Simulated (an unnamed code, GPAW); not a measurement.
# Optical response of a layer of TiTeO (model structure), part 2 of 3

Wanted: the polarisability per area and the absorbance of a TiTeO (model structure) sheet. The cell was made here by substitution or stacking, whether or not such a phase is known. The cell is first relaxed with the unnamed code.

GPAW 26.7.0; DFT, RPBE, plane-wave PAW (GPAW data sets), scalar-relativistic, RPA, optical limit.

So far: Set-up; Relaxation.

## Step 3: Ground state

The self-consistent density comes first; it also tells whether there is a gap, which decides the occupations and the need for a Drude term.

This step: DFT, RPBE, plane-wave PAW (GPAW data sets), scalar-relativistic, ground state (GPAW 26.7.0).

The cell differs from the one that the last finished run ended in (c 29.432 → 19.085 Å).

File gs.py:

```python
from ase import Atoms
from ase.dft.bandgap import bandgap
from gpaw import GPAW, PW, FermiDirac

atoms = Atoms(['Te', 'Ti', 'O'],
              cell=[[3.357869566804, -0.000000005894, 0.000000000000],
                    [-1.678934778297, 2.908000350394, 0.000000000000],
                    [0.000000000000, 0.000000000000, 19.084738450000]],
              scaled_positions=[[0.666666666667, 0.333333333333, 0.570419436900],
                                [1.000000000000, 0.000000000000, 0.463818572700],
                                [0.333333333333, 0.666666666667, 0.429580563100]],
              pbc=[True, True, False])
atoms.calc = GPAW(mode=PW(500), xc='RPBE', kpts={'size': (8, 8, 1), 'gamma': True},
                  occupations=FermiDirac(0.05), maxiter=150, txt='gs.txt')
print('energy (eV)', atoms.get_potential_energy())
print('Fermi level (eV)', atoms.calc.get_fermi_level())
print('valence electrons', atoms.calc.get_number_of_electrons())
print('gap (eV)', bandgap(atoms.calc, output=None)[0])
print('direct gap (eV)', bandgap(atoms.calc, direct=True, output=None)[0])
atoms.calc.write('gs.gpw')
```

The run is started by

```
$ OMP_NUM_THREADS=1 python gs.py
```

Numbers of over 12 decimals in the logs are rounded to 6 here.

What it wrote:

```text
__  _  _
 | _ |_)|_||  |
 |__||  | ||/\| - 26.7.0

Versions:
  Python: 3.12.14
  ASE:    3.29.0
  Numpy:  2.5.5
  Scipy:  1.18.1
  Libxc:  7.0.0

Input parameters:
  mode=PW(ecut=500.0),
  kpts=MonkhorstPack(size=(8, 8, 1), gamma=True),
  maxiter=150,
  occupations=Occupations(name='fermi-dirac', width=0.05, fixmagmom=False),
  xc=XC(name='RPBE')

Diagonalizing LCAO Hamiltonian
Converting LCAO to pw mode

            Te

         O     Ti

Atoms  # Å, Bohr magnetons
|   | symbol |        x |         y |         z |    initial magnetic moments |
| 0 |     Te | 1.678935 |  0.969333 | 10.886306 | ( 0.0000,  0.0000,  0.0000) |
| 1 |     Ti | 3.357870 | -0.000000 |  8.851856 | ( 0.0000,  0.0000,  0.0000) |
| 2 |      O | 0.000000 |  1.938667 |  8.198433 | ( 0.0000,  0.0000,  0.0000) |

Unit cell  # Å
| periodic |         x |         y |         z |   lengths |     angles |
|      yes |  3.357870 | -0.000000 |  0.000000 |  3.357870 |  90.000000 |
|      yes | -1.678935 |  2.908000 |  0.000000 |  3.357870 |  90.000000 |
|       no |  0.000000 |  0.000000 | 19.084738 | 19.084738 | 120.000000 |

Number of symmetries: 6
Symmetry operations  # r_c * U_cc + t_c -> r_c
|   | kind |            matrix            |
| 0 |  σ   |  1, 1, 0,  0,-1, 0,  0, 0, 1 |
| 1 |  E   |  1, 0, 0,  0, 1, 0,  0, 0, 1 |
| 2 |  C3  |  0, 1, 0, -1,-1, 0,  0, 0, 1 |
| 3 |  σ   |  0,-1, 0, -1, 0, 0,  0, 0, 1 |
| 4 |  σ   | -1, 0, 0,  1, 1, 0,  0, 0, 1 |
| 5 |  C3  | -1,-1, 0,  1, 0, 0,  0, 0, 1 |

BZ-sampling:
  Number of BZ points: 64
  Number of IBZ points: 10

  Monkhorst-Pack size: [8, 8, 1]
  Monkhorst-Pack shift: [0.0625, 0.0625, 0.0]

K-points  # in reciprocal-cell coordinates
|   |                                coordinates |     weight |
| 0 | (  0.00000000,   0.00000000,   0.00000000) | 0.01562500 |
| 1 | (  0.12500000,   0.00000000,   0.00000000) | 0.09375000 |
| 2 | (  0.25000000,  -0.12500000,   0.00000000) | 0.09375000 |
| 3 | (  0.25000000,   0.00000000,   0.00000000) | 0.09375000 |
| 4 | (  0.37500000,  -0.12500000,   0.00000000) | 0.18750000 |
| 5 | (  0.37500000,   0.00000000,   0.00000000) | 0.09375000 |
| 6 | (  0.37500000,   0.37500000,   0.00000000) | 0.09375000 |
| 7 | (  0.50000000,   0.25000000,   0.00000000) | 0.09375000 |
| 8 | (  0.50000000,   0.37500000,   0.00000000) | 0.18750000 |
| 9 | (  0.50000000,   0.50000000,   0.00000000) | 0.04687500 |

Plane wave coefficients: 4764
Cutoff: 500.0 eV

Spin-components: 1 (collinear spins)
Bands:           19
Projectors:      16
Spin-degeneracy: 2
Datatype:        complex128

Parallelization:
  kpt:    1
  domain: 1
  band:   1

Density:
  Valence electrons: 24.0
  Components: 1
  Grid points: [ 18  18 100]
  Charge: 0.0  # |e|

Potential:
  Grid points: [ 18  18 100]

species:
  Te:
    name:    Tellurium
    id:
    Z:       52.0
    valence: 6
    core:    46
    charge:  0.0  # [|e|]
    compensation charges:
      type: gauss
      rc: 0.36  # [Å]
      lmax: 2
    cutoffs:
      filter: 2.09  # [Å]
      core: 3.17  # [Å]
    projectors
    | kind |    occ | energy [eV] | rcut [Å] |
    |   5s |  2.000 |     -15.026 |    1.180 |
    |   5p |  4.000 |      -5.917 |    1.196 |
    |    s |        |      12.185 |    1.180 |
    |    p |        |      21.294 |    1.196 |
    |    d |        |       0.000 |    1.238 |

    Using partial waves for Te as LCAO basis

  Ti:
    name:    Titanium
    id:
    Z:       22.0
    valence: 12
    core:    10
    charge:  0.0  # [|e|]
    compensation charges:
      type: gauss
      rc: 0.38  # [Å]
      lmax: 2
    cutoffs:
      filter: 2.23  # [Å]
      core: 1.02  # [Å]
    projectors
    | kind |    occ | energy [eV] | rcut [Å] |
    |   3s |  2.000 |     -62.726 |    1.270 |
    |   4s |  2.000 |      -4.420 |    1.270 |
    |   3p |  6.000 |     -38.898 |    1.058 |
    |   4p |  0.000 |      -1.472 |    1.058 |
    |   3d |  2.000 |      -4.207 |    1.058 |
    |    d |        |      23.004 |    1.058 |

    Using partial waves for Ti as LCAO basis

  O:
    name:    Oxygen
    id:
    Z:       8.0
    valence: 6
    core:    2
    charge:  0.0  # [|e|]
    compensation charges:
      type: gauss
      rc: 0.21  # [Å]
      lmax: 2
    cutoffs:
      filter: 1.17  # [Å]
      core: 0.83  # [Å]
    projectors
    | kind |    occ | energy [eV] | rcut [Å] |
    |   2s |  2.000 |     -24.041 |    0.688 |
    |   2p |  4.000 |      -8.984 |    0.598 |
    |    s |        |       3.170 |    0.688 |
    |    p |        |      18.228 |    0.598 |
    |    d |        |       0.000 |    0.619 |

    Using partial waves for O as LCAO basis

Reference energy: -210071.662459  # eV

eigensolver:
  PPCG
  Converge bands: occupied
  niter=2

density mixing:
  MSR1-Mixer
  Pratt-step length: 0.05
  Maximum mixing coefficient: 0.75
  Old densities: 10
  SVD Regularization: 0.005
  Good broyden scale: 1.0
  Trust region scale: 1.0
  Backstep threshold: 4.0
  History deletion threshold: 6.0
  Fourier metric: weight=20.0, sigma=0.015

occupation numbers:
  Fermi-Dirac:
    width: 0.0500  # eV

poisson solver:
  ecut: 4000.0  # eV

xc functional:
  name: RPBE with 2 nearest neighbor stencil

convergence criteria:
- Maximum [total energy] change in last 3 cyles: 0.0005 eV / valence electron
- Maximum integral of absolute [dens]ity change: 0.0001 electrons / valence electron
- Maximum integral of absolute [eigenst]ate change: 4e-08 eV^2 / valence electron
maximum number of iterations: 150

SCF iterations
|iter     |      energy | eigst |  dens |
|iter:   1||  -20.610593 | +0.04 |       |
|iter:   2||  -19.909074 | -1.62 | -0.95 |
|iter:   3||  -19.048986 | -0.86 | -1.01 |
|iter:   4||  -18.975035 | -1.45 | -1.15 |
|iter:   5||  -18.615990 | -1.81 | -1.24 |
|iter:   6||  -18.624426 | -2.42 | -1.67 |
|iter:   7||  -18.621931c| -3.16 | -2.20 |
|iter:   8||  -18.622461c| -3.84 | -2.77 |
|iter:   9||  -18.622307c| -4.58 | -3.07 |
|iter:  10||  -18.622305c| -5.17 | -3.49 |
|iter:  11||  -18.622310c| -5.79 | -4.04c|
|iter:  12||  -18.622310c| -6.20 | -4.77c|
|iter:  13||  -18.622310c| -6.69 | -5.27c|
|iter:  14||  -18.622310c| -7.06 | -5.80c|
|iter:  15||  -18.622310c| -7.45c| -6.28c|

Converged in 15 steps
Energy contributions relative to reference atoms: (reference = -210071.662459)

Energy contributions:
  Kinetic:          22.692682
  Coulomb:         -24.195423
  Zero:              0.169974
  External:          0.000000
  Xc:              -17.282904
  Entropy:          -0.013278
  Spinorbit:         0.000000
  ----------------------------
  Free energy:     -18.628949
  Extrapolated:    -18.622310

dipole moment: (19.273470, -11.127597, -0.029789)  # |e|*Ang

Fermi level: -0.275
Eigenvalues  # (at kpt = [0.000, 0.000, 0.000])
| band index |      eig [eV] | occ [0-2] |
|          0 |       -58.738 |     2.000 |
|        ... |               |           |
|          2 |       -34.886 |     2.000 |
|          3 |       -34.869 |     2.000 |
|          4 |       -19.954 |     2.000 |
|          5 |       -13.469 |     2.000 |
|          6 |        -6.092 |     2.000 |
|          7 |        -6.091 |     2.000 |
|          8 |        -5.979 |     2.000 |
|          9 |        -3.869 |     2.000 |
|         10 |        -0.137 |     0.120 |
|         11 |        -0.137 |     0.120 |
|         12 |         0.680 |     0.000 |
|         13 |         1.181 |     0.000 |
|         14 |         1.181 |     0.000 |
|         15 |         2.024 |     0.000 |
|         16 |         2.961 |     0.000 |
|         17 |         3.436 |     0.000 |
|         18 |         3.436 |     0.000 |

No gap
No difference between direct/indirect transitions
vacuum-level: 3.462  # V

--- standard output ---
energy (eV) -18.622310
Fermi level (eV) -0.274750
valence electrons 24.0
gap (eV) 0.0
direct gap (eV) 0.0
```

This run has no spin polarisation, although Ti can carry a moment.

This step gave:

| Item | Value |
| --- | --- |
| energy | -18.62 eV |
| Fermi energy | -0.2748 eV |
| electrons | 24 |

There are states at the Fermi level within the smearing, so the occupations stay smeared and the carriers get a Drude term.

## Step 4: Bands for the response

The response needs many more empty bands than the density does.

This step: DFT, RPBE, plane-wave PAW (GPAW data sets), scalar-relativistic, bands at fixed density (GPAW 26.7.0).

File nscf.py:

```python
from ase.dft.bandgap import bandgap
from gpaw import GPAW, FermiDirac

calc = GPAW('gs.gpw').fixed_density(kpts={'size': (30, 30, 1), 'gamma': True}, nbands=52, convergence={'bands': 46},
                                    occupations=FermiDirac(0.05), txt='nscf.txt')
print('gap (eV)', bandgap(calc, output=None)[0])
print('direct gap (eV)', bandgap(calc, direct=True, output=None)[0])
print('top band over the Fermi level (eV)', min(calc.get_eigenvalues(kpt=k)[45] for k in range(len(calc.get_ibz_k_points()))) - calc.get_fermi_level())
calc.write('full.gpw', mode='all')
```

The run is started by

```
$ OMP_NUM_THREADS=1 python nscf.py
```

What it wrote:

```text
Diagonalizing LCAO Hamiltonian
Converting LCAO to pw mode
convergence criteria:
- Maximum integral of absolute [eigenst]ate change: 4e-08 eV^2 / valence electron
maximum number of iterations: 150

SCF iterations
|iter     |      energy | eigst |  dens |
|iter:   1||             | +3.46 |       |
|iter:   2||             | +2.06 |       |
|iter:   3||             | +1.14 |       |
|iter:   4||             | +0.06 |       |
|iter:   5||             | -0.95 |       |
|iter:   6||             | -1.85 |       |
|iter:   7||             | -2.68 |       |
|iter:   8||             | -3.45 |       |
|iter:   9||             | -4.16 |       |
|iter:  10||             | -4.75 |       |
|iter:  11||             | -5.36 |       |
|iter:  12||             | -5.95 |       |
|iter:  13||             | -6.57 |       |
|iter:  14||             | -7.19 |       |
|iter:  15||             | -7.74c|       |
SCF steps: 15
  __  _  _
 | _ |_)|_||  |
 |__||  | ||/\| - 26.7.0

Versions:
  Python: 3.12.14
  ASE:    3.29.0
  Numpy:  2.5.5
  Scipy:  1.18.1
  Libxc:  7.0.0

Input parameters:
  mode=PW(ecut=500.0),
  convergence={'bands': 46},
  gpts=array([ 18,  18, 100]),
  kpts=MonkhorstPack(size=(30, 30, 1), gamma=True),
  maxiter=150,
  nbands=52,
  occupations=Occupations(name='fermi-dirac', width=0.05, fixmagmom=False),
  parallel={},
  xc=XC(name='RPBE')

--- standard output ---
gap (eV) 0.0
direct gap (eV) 0.0
top band over the Fermi level (eV) 16.587578
```

## Step 5: Dielectric function, RPA

Transitions between filled and empty bands, summed over the zone, give the optical response, so mesh, band count and broadening shape it.

The induced potential is part of this response.

This step: DFT, RPBE, plane-wave PAW (GPAW data sets), scalar-relativistic, RPA, optical limit (GPAW 26.7.0).

File df.py:

```python
from gpaw.response.df import DielectricFunction

df = DielectricFunction('full.gpw', frequencies={'type': 'nonlinear', 'domega0': 0.03, 'omega2': 8},
                        ecut=30,
                        eta=0.2,
                        nbands=46,
                        truncation='2D',
                        rate=0.03,
                        txt='df.txt')
for direction in ['x', 'z']:
    df.get_polarizability(xc='RPA', direction=direction, filename=f'df_{direction}.csv')
```

The run is started by

```
$ OMP_NUM_THREADS=1 python df.py
```

What it wrote:

```text
Using integrator: PointIntegrator
NonLinearFrequencyDescriptor(from 0.000 to 78.754 eV, 518 points)
Nonperiodic BCs:  [False False  True]
Using integrator: PointIntegrator
NonLinearFrequencyDescriptor(from 0.000 to 78.754 eV, 518 points)
Nonperiodic BCs:  [False False  True]
Using integrator: PointIntegrator

Calculating chi0 body with:
    Ground state adapter containing:
    Number of spins: 1
    Number of kpoints: 900
    Number of irreducible kpoints: 91
    Number of completely occupied states: 10
    Number of partially occupied states: 14

    Linear response parametrization:
    q_c: [0.0, 0.0, 0.0]
    Number of frequency points: 518
    Planewave cutoff: 30.0
    Number of bands: 46
    Number of planewaves: 83
    Broadening (eta): 0.2

Integrating chi0 body.

Symmetries of q_c:
    Direct symmetries (Uq -> q): 6
    Indirect symmetries (TUq -> q): 6
In total 12 allowed symmetries.

91 groups of equivalent kpoints. 89.888889% reduction.

Integral kind: spectral function

Calculating chi0 optical extensions with:
    Ground state adapter containing:
    Number of spins: 1
    Number of kpoints: 900
    Number of irreducible kpoints: 91
    Number of completely occupied states: 10
    Number of partially occupied states: 14

    Linear response parametrization:
    Number of frequency points: 518
    Planewave cutoff: 30.0
    Number of bands: 46
    Number of planewaves: 83
    Broadening (eta): 0.2
Integrating chi0 head and wings.

Symmetries of q_c:
    Direct symmetries (Uq -> q): 6
    Indirect symmetries (TUq -> q): 6
In total 12 allowed symmetries.

91 groups of equivalent kpoints. 89.888889% reduction.

Integral kind: spectral function wings

Calculating drude chi0 with:
    Number of frequency points:518
    Plasma frequency decay rate: 0.03 eV

    Ground state adapter containing:
    Number of spins: 1
    Number of kpoints: 900
    Number of irreducible kpoints: 91
    Number of completely occupied states: 10
    Number of partially occupied states: 14

Symmetries of q_c:
    Direct symmetries (Uq -> q): 6
    Indirect symmetries (TUq -> q): 6
In total 12 allowed symmetries.

91 groups of equivalent kpoints. 89.888889% reduction.

Integral kind: intraband
Plasma frequency:
[[1.01-0.j 0.  +0.j 0.  -0.j]
 [0.  +0.j 1.01-0.j 0.  -0.j]
 [0.  -0.j 0.  +0.j 0.01-0.j]]
```

Read-outs, printed or worked out from the files:

| Item | Value |
| --- | --- |
| strongest absorbance peak | 7.660 eV |
| peak absorbance | 13.44 % |

Some rows of df_x.csv (energy; Re and Im without local fields; Re and Im with them):

```text
0.000000, 1743.148225, -0.000000, 1743.041916, -0.000000
0.460735, 9.081780, 6.160273, 8.995302, 6.179007
0.943989, 4.573371, 12.241450, 4.420066, 12.376987
1.451455, 4.385675, 7.947448, 4.059015, 7.914743
1.984998, -0.662116, 8.791402, -0.835768, 8.768732
2.546682, 0.260981, 4.541771, -0.059771, 4.385906
3.138794, -0.241632, 4.232250, -0.316521, 4.022600
3.763875, -0.755477, 3.707777, -0.783447, 3.577189
4.424758, 0.499402, 2.770872, 0.382147, 2.590796
5.124608, -0.358526, 3.009844, -0.329254, 2.822502
5.866977, -0.468242, 2.001341, -0.406987, 1.982566
6.655862, 0.462691, 2.207903, 0.323049, 2.170288
7.495775, -0.566708, 3.478052, -0.480924, 3.222560
8.391833, -1.741615, 1.947497, -1.667863, 1.864183
9.349861, -1.269049, 1.096829, -1.179592, 1.047805
10.376517, -0.972792, 0.822856, -0.914924, 0.772532
11.479449, -0.860821, 0.761929, -0.784375, 0.698792
12.667487, -0.756643, 0.532376, -0.670662, 0.499929
13.950874, -0.675558, 0.474760, -0.559200, 0.461615
15.341572, -0.589315, 0.351483, -0.520694, 0.408435
```

(Part 2 of 3 ends here.)

[Machine, clock and banner lines and Python warnings are left out of the logs.]

[Logs are printed without paths, hosts, clocks, repeated set-up lines and the standing remarks that a program may print on its own settings, such as how far it seeks lower states.]

[Hosts, paths, dates, database ids (printed as entryN), source tags and the programs' standing remarks are cut or masked in the printed files.]
